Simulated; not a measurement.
# Meshes and cutoff for the phonons of KCl (Pm-3m), part 4 of 4

Wanted: convergence of the phonons of KCl (Pm-3m) against cost.

DFT LDA, scalar-relativistic, plane waves, PAW; PAW set soft_1.

So far. Step 11 (Another k mesh, q mesh 2×2×2): The highest optical mode at the zone centre (no LO-TO term) is 136.1 cm⁻¹, +0.0 cm⁻¹ against the base run. Step 12 (Another k mesh, k-mesh 12×12×12, q mesh 2×2×2): The highest optical mode at the zone centre (no LO-TO term) is 136.1 cm⁻¹, +0.0 cm⁻¹ against the base run. The relaxed cell has a = 3.636 Å (conventional setting).

### Step 16. Another cutoff, cutoff 290 eV, q mesh 2×2×2

The cutoff is set to 290 eV on a small fixed q mesh.

Input file input.yaml:

```yaml
crystal:
  lattice:
    - [3.6364136643, 0.0, 0.0]
    - [0.0, 3.6364136643, 0.0]
    - [0.0, 0.0, 3.6364136643]
  atoms:
    - { symbol: K, position: [0.0, 0.0, 0.0] }
    - { symbol: Cl, position: [0.5, 0.5, 0.5] }
kpoints:
  mp_grid: { grid: [8, 8, 8] }
hamiltonian:
  xc: lda
  pseudopotentials: { kind: paw, paw: { folder: soft_1 }, xc_functional: pbe }
scf:
  occupations: { method: fixed }
output:
  eigenvalues: true
phonons:
  method: dfpt
  qmesh: [2, 2, 2]
  temperatures: { t_max: 1000, t_step: 50 }
  qpath:
    path:
      - [[0.0, 0.0, 0.0], [0.0, 0.5, 0.0], [0.5, 0.5, 0.0], [0.0, 0.0, 0.0], [0.5, 0.5, 0.5], [0.0, 0.5, 0.0]]
      - [[0.5, 0.5, 0.5], [0.5, 0.5, 0.0]]
    npoints: 10
basis:
  ecutwfc: 290
```

Run with:

```bash
dft run input.yaml --threads 4 --pin off --max-ram 10240MiB --backend cpu --events-out ev --progress --plain --runs-dir out
```

Numbers of over 12 decimals in the logs are rounded to 6 here.

The program printed:

```text
[...]
Crystal: 2 atoms, lattice volume = 48.086 Å³
Basis set: ecut = 290 eV, 515 PW (Γ), exchange–correlation on 48×48×48 points (8 copies of the dense FFT grid, shifted against one another)
Bands: 12, of which v1, the nominal top of the filled ones, is band 8 counted from 1 (7 counted from 0)
Symmetry: 48 space group operations
k-points: 35 of 512
[...]
SCF iter   1: F=—  HF=-2545.057183 eV  |F-HF|=—  |Δ(HF+E_count)|=         —  Δρ=5.15e-2  dr2=2.08e0  ethr=3.10e-3  ⟨swp⟩=4.3  Hψ=2319  notcnv=0  defer=36
[...]
SCF iter   9: F=-2544.197236 eV  HF=-2544.197236 eV  |F-HF|=4.55e-13  |Δ(HF+E_count)|=  3.18e-12  Δρ=1.27e-8  dr2=5.06e-14  ethr=1.00e-12  ⟨swp⟩=7.4  Hψ=2619  notcnv=0
SCF 1 converged in 9 iterations: F = -2544.197236 eV  dr2 = 5.06e-14
[...]
k-points: 75 of 512 (irreducible under 8 space group operations, time reversal used)
[...]
SCF iter   5: F=-2544.197236 eV  HF=-2544.197236 eV  |F-HF|=5.18e-11  |Δ(HF+E_count)|=  4.14e-11  Δρ=3.53e-7  dr2=6.91e-11  ethr=1.00e-12  ⟨swp⟩=5.2  Hψ=4170  notcnv=0
SCF 2 converged in 5 iterations: F = -2544.197236 eV  dr2 = 6.91e-11
[...]
SCF converged after 9 iterations
Free energy (F): -2544.197236 eV
[...]
Internal energy: -2544.197236 eV  (E = F + TS)
E sigma→0 (E₀):  -2544.197236 eV
Fermi energy:    3.281123 eV
[...]
--- Band table (eV; the first three rows and the last of 35) ---
  k-point 0: bands = [... 4 lower, -7.7703, 3.0433, 3.0433, 3.0433, 8.4120, 9.3257, 9.3257, 14.1369]
  k-point 1: bands = [... 4 lower, -7.7486, 2.6401, 3.0332, 3.0332, 8.8315, 9.4745, 9.7628, 14.0538]
  k-point 2: bands = [... 4 lower, -7.6836, 1.8479, 3.0084, 3.0084, 9.7576, 9.9000, 10.8298, 13.9775]
  k-point 34: bands = [... 4 lower, -8.0578, 1.4710, 1.4710, 1.4710, 12.2286, 12.2286, 12.2286, 13.6793]
[...]
ASR residual: 1.372e-5 → 0.000e0 eV/Å²; symmetrization residual: 1.309e-6 eV/Å²
  ASR residual per site (eV/Å²): 1.37e-5 1.87e-6
  Γ frequencies (cm⁻¹): 0.00 0.00 0.00 136.95 136.95 136.95
[...]
ε∞ (high-frequency dielectric tensor):
        2.821962    -0.000000    -0.000000
       -0.000000     2.821962     0.000000
        0.000000     0.000000     2.821962
[...]
Born effective charges Z* (e; rows j = field, columns β = displacement):
    site 0:
         1.18313    0.00000    0.00000
        -0.00000    1.18313    0.00000
        -0.00000    0.00000    1.18313
    site 1:
        -1.18313    0.00000    0.00000
         0.00000   -1.18313    0.00000
         0.00000    0.00000   -1.18313
  Z* charge neutrality: 1.368e-5 e pre-enforcement
[...]
optical modes at Γ without the LO–TO term, one row a degenerate level:
      ω (cm⁻¹)  modes    IR ((D/Å)²/amu)
        136.95      3             5.2109
  optical modes at Γ + LO–TO along q̂ = [1.0000, 0.0000, 0.0000]:
      ω (cm⁻¹)  modes    IR ((D/Å)²/amu)
        136.95      2             3.4739
        214.61      1             1.7370
  optical modes at Γ + LO–TO along q̂ = [0.0000, 1.0000, 0.0000]:
      ω (cm⁻¹)  modes    IR ((D/Å)²/amu)
        136.95      2             3.4739
        214.61      1             1.7370
  optical modes at Γ + LO–TO along q̂ = [0.0000, 0.0000, 1.0000]:
      ω (cm⁻¹)  modes    IR ((D/Å)²/amu)
        136.95      2             3.4739
        214.61      1             1.7370
--- Phonons (arbitrary-q DFPT): 4 irreducible q on the 2×2×2 mesh ---
[...]
interpolated dispersion: 63 rows × 6 modes
[...]
```

Wall time 9.3 s (4 threads of Arm Neoverse V2, shared host); peak memory 0.42 GiB; 34 s of CPU time.

The run finished; it serves as a test, and its numbers are not taken as the result.

### Step 17. Another cutoff, cutoff 360 eV, q mesh 2×2×2

The cutoff is set to 360 eV on a small fixed q mesh.

input.yaml, as its differences from that of step 16:

```diff
@@ -27,2 +27,2 @@
 basis:
-  ecutwfc: 290
+  ecutwfc: 360
```

The program printed:

```text
[...]
Crystal: 2 atoms, lattice volume = 48.086 Å³
Basis set: ecut = 360 eV, 739 PW (Γ), exchange–correlation on 48×48×48 points (8 copies of the dense FFT grid, shifted against one another)
Bands: 12, of which v1, the nominal top of the filled ones, is band 8 counted from 1 (7 counted from 0)
Symmetry: 48 space group operations
k-points: 35 of 512
[...]
optical modes at Γ + LO–TO along q̂ = [0.0000, 1.0000, 0.0000]:
      ω (cm⁻¹)  modes    IR ((D/Å)²/amu)
        136.15      2             3.4807
        214.16      1             1.7404
  optical modes at Γ + LO–TO along q̂ = [0.0000, 0.0000, 1.0000]:
      ω (cm⁻¹)  modes    IR ((D/Å)²/amu)
        136.15      2             3.4807
        214.16      1             1.7404
--- Phonons (arbitrary-q DFPT): 4 irreducible q on the 2×2×2 mesh ---
[...]
interpolated dispersion: 63 rows × 6 modes
[...]
[key lines of the parts left out:]
SCF converged after 9 iterations
Free energy (F): -2544.230928 eV
Fermi energy:    3.279756 eV
```

The job ended after 11 s (4 threads; peak memory 0.46 GiB).

The highest optical mode at the zone centre (no LO-TO term) is 136.2 cm⁻¹, +0.1 cm⁻¹ against the base run.

### Step 18. Another cutoff, cutoff 550 eV, q mesh 2×2×2

The cutoff is set to 550 eV on a small fixed q mesh.

input.yaml, as its differences from that of step 17:

```diff
@@ -27,2 +27,2 @@
 basis:
-  ecutwfc: 360
+  ecutwfc: 550
```

The program printed:

```text
[...]
Crystal: 2 atoms, lattice volume = 48.086 Å³
Basis set: ecut = 550 eV, 1365 PW (Γ), exchange–correlation on 60×60×60 points (8 copies of the dense FFT grid, shifted against one another)
Bands: 12, of which v1, the nominal top of the filled ones, is band 8 counted from 1 (7 counted from 0)
Symmetry: 48 space group operations
k-points: 35 of 512
[...]
optical modes at Γ + LO–TO along q̂ = [0.0000, 1.0000, 0.0000]:
      ω (cm⁻¹)  modes    IR ((D/Å)²/amu)
        136.08      2             3.4808
        214.11      1             1.7404
  optical modes at Γ + LO–TO along q̂ = [0.0000, 0.0000, 1.0000]:
      ω (cm⁻¹)  modes    IR ((D/Å)²/amu)
        136.08      2             3.4808
        214.11      1             1.7404
--- Phonons (arbitrary-q DFPT): 4 irreducible q on the 2×2×2 mesh ---
[...]
interpolated dispersion: 63 rows × 6 modes
[...]
[key lines of the parts left out:]
SCF converged after 9 iterations
Free energy (F): -2544.232685 eV
Fermi energy:    3.279868 eV
```

It took 22 s on 4 threads; peak memory 0.52 GiB; 83 s of CPU time.

Frequencies (cm⁻¹) solved at each irreducible wavevector; negative means imaginary. Frequencies by wavevector, by row:

```
q in reciprocal lattice units  star  mode 1  mode 2  mode 3  mode 4  mode 5  mode 6
                        0 0 0     1       0       0       0   136.1   136.1   136.1
                     0 0 -0.5     3      87      87    96.3    96.3   171.8   177.6
                  0 -0.5 -0.5     3    80.1    84.9   116.2   116.2   169.1   169.1
               -0.5 -0.5 -0.5     1   128.4   128.4   128.4   153.1   153.1   153.1
```

The highest optical mode at the zone centre (no LO-TO term) is 136.1 cm⁻¹, +0.0 cm⁻¹ against the base run.

### Step 19. Outcome

```json
{
  "mean frequency, q mesh 2×2×2": "123 cm⁻¹",
  "mean frequency, q mesh 3×3×3": "123 cm⁻¹",
  "mean frequency, q mesh 6×6×6": "123 cm⁻¹",
  "highest optical mode at the zone centre (no LO-TO term), k-mesh 2×2×2": "108 cm⁻¹",
  "highest optical mode at the zone centre (no LO-TO term), k-mesh 4×4×4": "136 cm⁻¹",
  "highest optical mode at the zone centre (no LO-TO term), k-mesh 6×6×6": "136 cm⁻¹",
  "highest optical mode at the zone centre (no LO-TO term), k-mesh 8×8×8": "136 cm⁻¹",
  "highest optical mode at the zone centre (no LO-TO term), k-mesh 12×12×12": "136 cm⁻¹",
  "highest optical mode at the zone centre (no LO-TO term), cutoff 170 eV": "175 cm⁻¹",
  "highest optical mode at the zone centre (no LO-TO term), cutoff 230 eV": "131 cm⁻¹",
  "highest optical mode at the zone centre (no LO-TO term), cutoff 290 eV": "137 cm⁻¹",
  "highest optical mode at the zone centre (no LO-TO term), cutoff 360 eV": "136 cm⁻¹",
  "highest optical mode at the zone centre (no LO-TO term), cutoff 550 eV": "136 cm⁻¹"
}
```

Over the whole q mesh series, coarse runs included, the mean frequency runs from 122.6 to 123.4 cm⁻¹; from 2×2×2 on it stays within 0.8 cm⁻¹ of the finest run (6×6×6), against a tolerance of 1.2. The k mesh changes along this series too, so part of the change is its. Over the whole k mesh series, coarse runs included, the lowest mode on the q mesh (acoustic modes at Γ apart) runs from -86.6 to 80.1 cm⁻¹; from 6×6×6 on all solved modes stay within 0.1 cm⁻¹ of the finest run (12×12×12), against a tolerance of 1.8. Over the whole cutoff series, coarse runs included, the lowest mode on the q mesh (acoustic modes at Γ apart) runs from 75.7 to 111.9 cm⁻¹; from 290 eV on all solved modes stay within 0.9 cm⁻¹ of the finest run (550 eV), against a tolerance of 1.8. All runs share the cell relaxed at the base settings, which is not exactly at rest under another k mesh or cutoff. The PAW files were made for PBE and serve the other functionals too. These are harmonic frequencies at zero temperature: anharmonic shifts, linewidths and thermal expansion are left out.

[Logs are printed without paths, hosts, clocks, repeated set-up lines and the standing remarks that a program may print on its own settings, such as how far it seeks lower states.]

[Hosts, paths, dates, database ids (printed as entryN), source tags and the programs' standing remarks are cut or masked in the printed files.]
